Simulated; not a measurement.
## Sb_Mg in MgS (Fm-3m), charge 0

How does the lattice of MgS (Fm-3m) respond to Sb_Mg at charge 0, and which states lie at the filling edge? The model is a cell of 54 host atoms with 1 Mg taken out and 1 Sb put in.

Main program and level: unnamed code; plane-wave PAW DFT, PBEsol; relaxation and single points of a defect supercell.

### 1. The structure

The cell holds 54 atoms: 26 Mg, 27 S and 1 Sb. Its edges and angles: a = 10.992 Å, b = 10.992 Å, c = 10.992 Å, α = 60.0°, β = 60.0°, γ = 60.0°. It derives from MgS (space group Fm-3m). Nearest the centre at fractional (0.667, 0.667, 0.333): Sb51 at 0.00 Å, S28 at 2.59 Å, S44 at 2.59 Å, S32 at 2.59 Å, S34 at 2.59 Å, S46 at 2.59 Å, S50 at 2.59 Å, Mg45 at 3.66 Å.

As a file:

```xyz
54
Lattice="0.0000 7.7729 7.7729 7.7729 0.0000 7.7729 7.7729 7.7729 0.0000" Properties=species:S:1:pos:R:3 pbc="T T T"
Mg    0.0000    0.0000    0.0000
S     2.5910    2.5910    2.5910
Mg    2.5910    2.5910    0.0000
S     5.1819    5.1819    2.5910
Mg    5.1819    5.1819    0.0000
S     7.7729    7.7729    2.5910
Mg    2.5910    0.0000    2.5910
S     5.1819    2.5910    5.1819
Mg    5.1819    2.5910    2.5910
S     7.7729    5.1819    5.1819
Mg    7.7729    5.1819    2.5910
S    10.3638    7.7729    5.1819
Mg    5.1819    0.0000    5.1819
S     7.7729    2.5910    7.7729
Mg    7.7729    2.5910    5.1819
S    10.3638    5.1819    7.7729
Mg   10.3638    5.1819    5.1819
S    12.9548    7.7729    7.7729
Mg    0.0000    2.5910    2.5910
S     2.5910    5.1819    5.1819
Mg    2.5910    5.1819    2.5910
S     5.1819    7.7729    5.1819
Mg    5.1819    7.7729    2.5910
S     7.7729   10.3638    5.1819
Mg    2.5910    2.5910    5.1819
S     5.1819    5.1819    7.7729
Mg    5.1819    5.1819    5.1819
S     7.7729    7.7729    7.7729
Mg    7.7729    7.7729    5.1819
S    10.3638   10.3638    7.7729
Mg    5.1819    2.5910    7.7729
S     7.7729    5.1819   10.3638
Mg    7.7729    5.1819    7.7729
S    10.3638    7.7729   10.3638
Mg   10.3638    7.7729    7.7729
S    12.9548   10.3638   10.3638
Mg    0.0000    5.1819    5.1819
S     2.5910    7.7729    7.7729
Mg    2.5910    7.7729    5.1819
S     5.1819   10.3638    7.7729
Mg    5.1819   10.3638    5.1819
S     7.7729   12.9548    7.7729
Mg    2.5910    5.1819    7.7729
S     5.1819    7.7729   10.3638
Mg    5.1819    7.7729    7.7729
S     7.7729   10.3638   10.3638
Mg    7.7729   10.3638    7.7729
S    10.3638   12.9548   10.3638
Mg    5.1819    5.1819   10.3638
S     7.7729    7.7729   12.9548
Sb    7.7729    7.7729   10.3638
S    10.3638   10.3638   12.9548
Mg   10.3638   10.3638   10.3638
S    12.9548   12.9548   12.9548
```

The host's dielectric constants go in as inputs: 5.53 for the electrons alone, 14.81 with the ions, from a response run on this crystal (DFPT, PBEsol) at that run's own cell.

The cell's shortest repeat is 11.0 Å.

Spin is on, and the cell's moment is fixed at 1 μB.

### 2. Geometry, PBEsol

Each atom starts 0.05 Å or so off its site in a random direction: a symmetric start keeps its symmetry, and would miss off-centre moves and Jahn–Teller distortions. Forces are taken at one point at (¼, ¼, ¼). The electron count is odd, so at least one spin is unpaired; this run locks the moment at 1 μB.

The input, q0_M1.relax/input.yaml:

```yaml
crystal:
  lattice:
    - [0.0, 2.59095128, 2.59095128]
    - [2.59095128, 0.0, 2.59095128]
    - [2.59095128, 2.59095128, 0.0]
  atoms:
    - { symbol: Mg, position: [0.0, 0.0, 0.0] }
    - { symbol: S, position: [0.5, 0.5, 0.5] }
  supercell: [3, 3, 3]
  defects: [{ substitution: { at: 50, symbol: Sb } }]
basis:
  ecutwfc: 420
  xc_grid: 2
hamiltonian:
  xc: pbesol
kpoints:
  mp_grid: { grid: [1, 1, 1], shift: [0.25, 0.25, 0.25] }
magnetization:
  spin_polarized: true
  initial_magnetization: 1
  spin_locking: { lock_magnetization: hard }
scf:
  occupations: { method: fixed }
  max_iter: 80
output:
  forces: true
  charged_corrections: { epsilon: 5.53, static_epsilon: 14.81 }
relax:
  f_tol: 0.02
  max_steps: 80
  random_displacement: { amplitude: 0.05, seed: 8650 }
checkpoint:
  write: "../q0_M1.relax.run"
  compress: false
  write_wavefunctions: true
  write_every: 100000
```

The run is started by

```bash
> dft run input.yaml --threads 4 --pin off --max-ram 7536MiB --backend cpu --events-out ev --progress --plain --runs-dir out
```

Numbers of over 12 decimals in the logs are rounded to 6 here.

The program printed:

```text
[... repeated set-up lines and file paths are left out, and long positions are rounded to six places ...]
Engine: dft, aarch64-unknown-linux-gnu
Pseudopotentials: kind: paw
Pseudopotential: Mg, paw, valence charge 10, recommended cutoff 420 eV (normal), Mg.paw
Pseudopotential: S, paw, valence charge 6, recommended cutoff 420 eV (normal), S.paw
Pseudopotential: Sb, paw, valence charge 15, recommended cutoff 420 eV (normal), Sb.paw
Functional definition: PBEsol
  exchange = pbesol_x
  correlation = pbesol_c
Crystal: 54 atoms, lattice volume = 939.229 Å³
Basis set: ecut = 420 eV, 18197 PW (Γ), exchange–correlation on 150×150×150 points (8 copies of the dense FFT grid, shifted against one another)
Bands: 273, of which v1, the nominal top of the filled ones, is band 219 counted from 1 (218 counted from 0)
Symmetry: 1 space group operations
k-points: 1
Non-local potential: Mg, projectors of the file, l = 0: 3, l = 1: 2, l = 2: 1
Non-local potential: S, projectors of the file, l = 0: 2, l = 1: 2, l = 2: 2
Non-local potential: Sb, projectors of the file, l = 0: 2, l = 1: 2, l = 2: 2, l = 3: 2
PAW form: soft (Blöchl's): semilocal exchange-correlation on the pseudo side does not see the compensation charge
PAW frozen core: Mg, regenerated for the run's functional, and the local potential with it (the file was generated under x = pbe(κ = 0.804, μ = 0.219515), c = pbe(β = 0.066725))
PAW frozen core: S, regenerated for the run's functional, and the local potential with it (the file was generated under x = pbe(κ = 0.804, μ = 0.219515), c = pbe(β = 0.066725))
PAW frozen core: Sb, regenerated for the run's functional, and the local potential with it (the file was generated under x = pbe(κ = 0.804, μ = 0.219515), c = pbe(β = 0.066725))
PAW one-centre angular grid: Mg, 110 points (default); XC on 64 Gauss nodes
PAW one-centre angular grid: S, 110 points (default); XC on 64 Gauss nodes
PAW one-centre angular grid: Sb, 590 points (default); XC on 64 Gauss nodes
Initial density: superposition of atomic densities (chi_scale 0.1, normalization cell, long waves kept (reshape's long-wave potential 0.15 eV rms))
Starting moments: Σ|m| = 1 μB on 54 of 54 sites
Initial wavefunctions: pseudopotential atomic-orbital guess
Functional: x = pbesol(κ = 0.804, μ = 0.123457), c = pbesol(β = 0.046)
SCF iter   1: F=—  HF=-80087.410428 eV  |F-HF|=—  |Δ(HF+E_count)|=         —  Δρ=1.87e-2 (↑1.65e-2 ↓1.87e-2)  dr2=1.36e1  dr2_m=2.02e-2  M=1.000 μB ∫|m|=1.001 μB  β_m=0.30  ethr=3.10e-3  ⟨swp⟩=6.0  Hψ=1836  notcnv=0  defer=98
preconditioner: auto → Resta (q_TF=auto, 2.402 Å⁻¹)  ε∞=3.9  [insulator: Δε(μ)=0.009 eV  Ē_g=10.522 eV  n_scr=228 (ndim 8)  ℏωp=17.9 eV  f_vac=0.000  ε∞_Penn≈3.9]
spin=Collinear: Resta preconditioning applied to the charge; magnetization (m = ρ↑ − ρ↓) channel mixes plain (no charge-response kernel on spin).
SCF iter   2: F=—  HF=-80085.647304 eV  |F-HF|=—  |Δ(HF+E_count)|=    1.76e0  Δρ=1.31e-2 (↑1.15e-2 ↓1.31e-2)  dr2=5.56e0  dr2_m=1.16e-2  M=1.000 μB ∫|m|=1.004 μB  β_m=0.58  ethr=3.10e-3  ⟨swp⟩=2.5  Hψ=593  notcnv=0  defer=102
SCF iter   3: F=—  HF=-80085.174920 eV  |F-HF|=—  |Δ(HF+E_count)|=   4.72e-1  Δρ=4.02e-3 (↑4.02e-3 ↓2.67e-3)  dr2=4.14e-1  dr2_m=2.32e-2  M=1.000 μB ∫|m|=1.040 μB  β_m=0.79  ethr=1.27e-3  ⟨swp⟩=4.0  Hψ=812  notcnv=0  defer=104
SCF iter   4: F=—  HF=-80085.230656 eV  |F-HF|=—  |Δ(HF+E_count)|=   5.57e-2  Δρ=1.08e-3 (↑1.08e-3 ↓9.56e-4)  dr2=4.56e-2  dr2_m=7.71e-4  M=1.000 μB ∫|m|=1.058 μB  β_m=0.85  ethr=9.46e-5  ⟨swp⟩=3.0  Hψ=822  notcnv=0  defer=105
SCF iter   5: F=—  HF=-80085.239995 eV  |F-HF|=—  |Δ(HF+E_count)|=   9.34e-3  Δρ=6.27e-4 (↑6.27e-4 ↓2.18e-4)  dr2=1.40e-2  dr2_m=7.50e-4  M=1.000 μB ∫|m|=1.076 μB  β_m=0.77  ethr=1.04e-5  ⟨swp⟩=3.5  Hψ=686  notcnv=0  defer=105
SCF iter   6: F=—  HF=-80085.239287 eV  |F-HF|=—  |Δ(HF+E_count)|=   7.08e-4  Δρ=1.19e-4 (↑1.19e-4 ↓9.90e-5)  dr2=6.44e-4  dr2_m=1.20e-5  M=1.000 μB ∫|m|=1.077 μB  β_m=0.77  ethr=3.19e-6  ⟨swp⟩=2.5  Hψ=642  notcnv=0  defer=105
SCF iter   7: F=—  HF=-80085.238999 eV  |F-HF|=—  |Δ(HF+E_count)|=   2.88e-4  Δρ=4.83e-5 (↑4.83e-5 ↓3.49e-5)  dr2=8.43e-5  dr2_m=2.90e-6  M=1.000 μB ∫|m|=1.079 μB  β_m=0.84  ethr=1.47e-7  ⟨swp⟩=2.0  Hψ=785  notcnv=0  defer=105
SCF iter   8: F=—  HF=-80085.239016 eV  |F-HF|=—  |Δ(HF+E_count)|=   1.69e-5  Δρ=1.22e-5 (↑1.22e-5 ↓8.65e-6)  dr2=5.91e-6  dr2_m=1.80e-7  M=1.000 μB ∫|m|=1.079 μB  β_m=0.82  ethr=2.29e-9  ⟨swp⟩=3.5  Hψ=1859  notcnv=0
SCF iter   9: F=—  HF=-80085.239016 eV  |F-HF|=—  |Δ(HF+E_count)|=   6.50e-7  Δρ=8.49e-6 (↑8.49e-6 ↓2.41e-6)  dr2=2.19e-6  dr2_m=1.48e-7  M=1.000 μB ∫|m|=1.079 μB  β_m=0.91  ethr=1.35e-9  ⟨swp⟩=3.0  Hψ=1228  notcnv=0
SCF iter  10: F=-80085.239016 eV  HF=-80085.239016 eV  |F-HF|=8.35e-8  |Δ(HF+E_count)|=   2.95e-8  Δρ=1.69e-6 (↑1.69e-6 ↓7.53e-7)  dr2=1.21e-7  dr2_m=4.76e-9  M=1.000 μB ∫|m|=1.079 μB  ethr=5.00e-10  ⟨swp⟩=3.0  Hψ=1230  notcnv=0
SCF 1 converged in 10 iterations: F = -80085.239016 eV  dr2 = 1.21e-7
  greatest PAW one-centre occupation: 1.000 electrons in one spin orbital (limit 2), on the Mg atom at site 6 (counted from 0), in its partial waves of l = 0
relax step   1: F+E_penalty+E_count = -80085.23901619 eV  Δ(F+E_penalty+E_count) = +0.000e0 eV  max|allowed force component| = 1.254e0 eV/Å  Δτ_max = 0.0000 Å  (10 SCF iters, dr2 threshold 1.00e-5 eV, accepted)
[... the SCF cycles and remarks between the steps are left out from here to the last step ...]
relax step   2: F+E_penalty+E_count = -80085.86480852 eV  Δ(F+E_penalty+E_count) = -6.258e-1 eV  max|allowed force component| = 3.331e-1 eV/Å  Δτ_max = 0.1948 Å  (5 SCF iters, dr2 threshold 9.83e-5 eV, accepted)
relax step   3: F+E_penalty+E_count = -80085.91276278 eV  Δ(F+E_penalty+E_count) = -4.795e-2 eV  max|allowed force component| = 8.276e-1 eV/Å  Δτ_max = 0.2000 Å  (6 SCF iters, dr2 threshold 6.94e-6 eV, accepted)
relax step   4: F+E_penalty+E_count = -80086.06127054 eV  Δ(F+E_penalty+E_count) = -1.485e-1 eV  max|allowed force component| = 1.263e-1 eV/Å  Δτ_max = 0.1221 Å  (4 SCF iters, dr2 threshold 4.83e-5 eV, accepted)
relax step   5: F+E_penalty+E_count = -80086.04525366 eV  Δ(F+E_penalty+E_count) = +1.602e-2 eV  max|allowed force component| = 1.904e-1 eV/Å  Δτ_max = 0.0715 Å  (6 SCF iters, dr2 threshold 9.98e-7 eV, rejected (line search))
relax step   6: F+E_penalty+E_count = -80086.07205342 eV  Δ(F+E_penalty+E_count) = -1.078e-2 eV  max|allowed force component| = 3.181e-2 eV/Å  Δτ_max = 0.0357 Å  (6 SCF iters, accepted)
SCF iter   1: F=—  HF=-80086.073593 eV  |F-HF|=—  |Δ(HF+E_count)|=         —  Δρ=1.39e-4 (↑1.34e-4 ↓1.39e-4)  dr2=4.75e-4  dr2_m=1.17e-5  M=1.000 μB ∫|m|=1.086 μB  β_m=0.30  ethr=1.11e-6  ⟨swp⟩=5.5  Hψ=997  notcnv=0  defer=105
SCF iter   2: F=—  HF=-80086.073569 eV  |F-HF|=—  |Δ(HF+E_count)|=   2.43e-5  Δρ=1.02e-4 (↑9.91e-5 ↓1.02e-4)  dr2=2.45e-4  dr2_m=6.57e-6  M=1.000 μB ∫|m|=1.086 μB  β_m=0.65  ethr=1.09e-7  ⟨swp⟩=1.0  Hψ=584  notcnv=0  defer=104
SCF iter   3: F=—  HF=-80086.073568 eV  |F-HF|=—  |Δ(HF+E_count)|=   6.64e-7  Δρ=1.10e-5 (↑1.10e-5 ↓9.76e-6)  dr2=3.34e-6  dr2_m=9.39e-8  M=1.000 μB ∫|m|=1.086 μB  β_m=0.76  ethr=5.61e-8  ⟨swp⟩=2.0  Hψ=838  notcnv=0  defer=98
SCF iter   4: F=—  HF=-80086.073208 eV  |F-HF|=—  |Δ(HF+E_count)|=   3.60e-4  Δρ=2.89e-6 (↑2.89e-6 ↓2.65e-6)  dr2=3.56e-7  dr2_m=4.90e-9  M=1.000 μB ∫|m|=1.086 μB  β_m=0.84  ethr=7.65e-10  ⟨swp⟩=2.0  Hψ=677  notcnv=0  defer=98
SCF iter   5: F=-80086.073208 eV  HF=-80086.073208 eV  |F-HF|=1.33e-8  |Δ(HF+E_count)|=  2.62e-10  Δρ=7.16e-7 (↑6.82e-7 ↓7.16e-7)  dr2=2.73e-8  dr2_m=1.01e-10  M=1.000 μB ∫|m|=1.086 μB  ethr=2.29e-11  ⟨swp⟩=4.0  Hψ=1655  notcnv=0
SCF 7 converged in 5 iterations: F = -80086.073208 eV  dr2 = 2.73e-8
relax step   7: F+E_penalty+E_count = -80086.07320820 eV  Δ(F+E_penalty+E_count) = -1.155e-3 eV  max|allowed force component| = 1.146e-2 eV/Å  Δτ_max = 0.0088 Å  (5 SCF iters, accepted)
NSCF: frozen V_eff on 1 k-points
the band table was solved once a step of the walk had ended and its energy, with any forces and stress, was formed, with the checks that follow a solve (2319 applications of the Hamiltonian). They found nothing against the state; [...]
SCF converged after 5 iterations
Magnetization: 1.0000 μB (219.0000 up, 218.0000 down)
Absolute magnetization: 1.0888 μB (∫|ρ↑−ρ↓|, with the PAW one-centre terms)
Spin contamination: 0.0016 ħ² per cell (⟨S²⟩ above its minimum at these occupations)
Per-site moments (μB) at R_I (Å): [(5.894684852035e-5, 1.052805), (0.00218941, 1.053154), (0.000164081, 1.065817), [... 51 left out ...]
Free energy (F): -80086.073208 eV
Harris-Foulkes:  -80086.073208 eV  (|F-HF|=1.33e-8)
Internal energy: -80086.073208 eV  (E = F + TS)
E sigma→0 (E₀):  -80086.073208 eV
Fermi energy:    9.252789 (↑ 9.252789, ↓ 6.809169) eV
--- Per-component energies (eV) ---
  E_band       = -8633.947408
  E_kinetic    = 5151.176469
  E_local      = -44680.240215  (includes V_loc(G=0)·N_el)
  E_nonlocal   = 3622.275734
  E_hartree    = 16047.328146
  E_xc         = -3528.589813
  E_vxc        = -3489.074729  (∫ρ·V_xc dr)
  E_paw        = -27589.544287  (= ΣΔE_a)
  E_vpaw       = -1332.740571  (= ΣTr[D̂ρ^β])
  E_aug_tail   = -0.000053  (compensation charges beyond the density's cutoff)
  E_ewald      = -29112.014097
  E_core_change = 3.534907  (= ΣΔE_core)
  E_smearing   = -0.000000  (= −TS)
  E_closure    = 0.000000  (closes the sum)
  Σ components = -80086.073208   (vs F -80086.073208, Δ=0.00e0)
--- Forces (eV/Å), atoms counted from 1 ---
  atom   1  Mg    -0.00642824    -0.00017855     0.00004124
  atom   2  S     -0.00108609    -0.00267678    -0.00053227
  [... 25 atoms left out ...]
  atom  28  S     -0.00007745    -0.00518767     0.00511086
  [... 3 atoms left out ...]
  atom  32  S      0.00026323     0.00099742    -0.00373615
  atom  33  Mg    -0.00048763    -0.00030317    -0.00137105
  atom  34  S     -0.01011153     0.00296766     0.00215512
  [... 9 atoms left out ...]
  atom  44  S      0.00190361     0.00301540     0.00286908
  atom  45  Mg    -0.00354436    -0.00478148    -0.00360390
  atom  46  S     -0.00485494     0.00517862    -0.00085751
  atom  47  Mg     0.00384877    -0.00212480     0.00403333
  [... 2 atoms left out ...]
  atom  50  S      0.00024722    -0.00017667     0.00037720
  atom  51  Sb     0.00945521    -0.00490783    -0.00567593
  [... 3 atoms left out ...]
  max |Σ_I F_I| component: 4.01e-5 eV/Å
--- Band table (eV) ---
  k-point 0 ↑: bands = ["-67.6949", "-67.6937", "-67.6835", "-67.6830", [... 265 left out ...] "14.0058", "14.0490", "14.1265", "14.1336"]
  k-point 0 ↓: bands = ["-67.6947", "-67.6935", "-67.6835", "-67.6830", [... 265 left out ...] "14.0227", "14.0620", "14.1428", "14.1440"]
--- Relaxed structure (7 steps of the walk, 6 accepted, 0 SCFs on fresh bases) ---
  F+E_penalty+E_count = -80086.07320820 eV   max|allowed force component| = 1.146e-2 eV/Å
  atoms:
    - { symbol: Mg, position: [0.001210, 0.000953, -0.001001] }
    - { symbol: S, position: [0.170506, 0.162443, 0.165908] }
    [... 25 atoms left out ...]
    - { symbol: S, position: [0.495530, 0.498418, 0.505641] }
    [... 3 atoms left out ...]
    - { symbol: S, position: [0.495582, 0.839069, 0.164880] }
    - { symbol: Mg, position: [0.330442, 0.667594, 0.334004] }
    - { symbol: S, position: [0.479707, 0.851137, 0.517574] }
    [... 9 atoms left out ...]
    - { symbol: S, position: [0.853599, 0.482531, 0.148857] }
    - { symbol: Mg, position: [0.670830, 0.333062, 0.330119] }
    - { symbol: S, position: [0.838191, 0.494551, 0.501495] }
    - { symbol: Mg, position: [0.666832, 0.330290, 0.669690] }
    [... 2 atoms left out ...]
    - { symbol: S, position: [0.838245, 0.835045, 0.160848] }
    - { symbol: Sb, position: [0.667067, 0.666749, 0.333192] }
    [... 3 atoms left out ...]
```

Wall time 2.6 min (4 threads of Arm Neoverse V1, shared host); peak memory 2.9 GiB.

The steps of the relaxation:

```csv
step,energy less that of the first step (eV),largest force component (eV/Å)
1,0.0000,1.2542
2,-0.6258,0.3331
3,-0.6737,0.8276
4,-0.8223,0.1263
5,-0.8062,0.1904
6,-0.8330,0.0318
7,-0.8342,0.0115
```

Relaxation step 5 was tried and not accepted.

The atoms that moved most (Å, from the sites as typed, ahead of the random displacement, the mean shift of all atoms taken out):

| atom | dx | dy | dz | length |
| --- | --- | --- | --- | --- |
| S34 | 0.275 | -0.021 | -0.022 | 0.277 |
| S44 | -0.274 | 0.019 | 0.019 | 0.275 |
| Mg23 | 0.108 | 0.000 | 0.002 | 0.108 |
| Mg7 | -0.107 | 0.001 | -0.002 | 0.107 |
| S28 | 0.032 | 0.009 | -0.049 | 0.059 |
| S50 | -0.032 | -0.007 | 0.049 | 0.059 |
| S46 | -0.031 | 0.049 | -0.007 | 0.058 |
| S32 | 0.031 | -0.048 | 0.008 | 0.058 |

The largest force component ends at 0.0115 eV/Å, within the tolerance of 0.02 eV/Å. The energy fell by 0.83 eV, counted from the randomly displaced start.

Neighbours of Sb51 at the end:

```
atom  distance (Å)
 S46         2.638
 S50         2.639
 S32         2.641
 S28         2.642
 S44         2.865
 S34         2.867
Mg53         3.662
Mg39         3.664
Mg45         3.664
Mg49         3.666
Mg15         3.690
Mg33         3.691
 Mg9         3.695
Mg13         3.695
Mg37         3.697
Mg21         3.698
```

[end of part 1 of 3]

[Logs are printed without paths, hosts, clocks, repeated set-up lines and the standing remarks that a program may print on its own settings, such as how far it seeks lower states.]

[Hosts, paths, dates, database ids (printed as entryN), source tags and the programs' standing remarks are cut or masked in the printed files.]

[A defect's name tells the site on which it was built; relaxed atoms can leave that site.]

[For some hosts the program warned that the k-mesh of the response run may be too coarse for force constants and the static dielectric constant; such warnings are not shown here.]
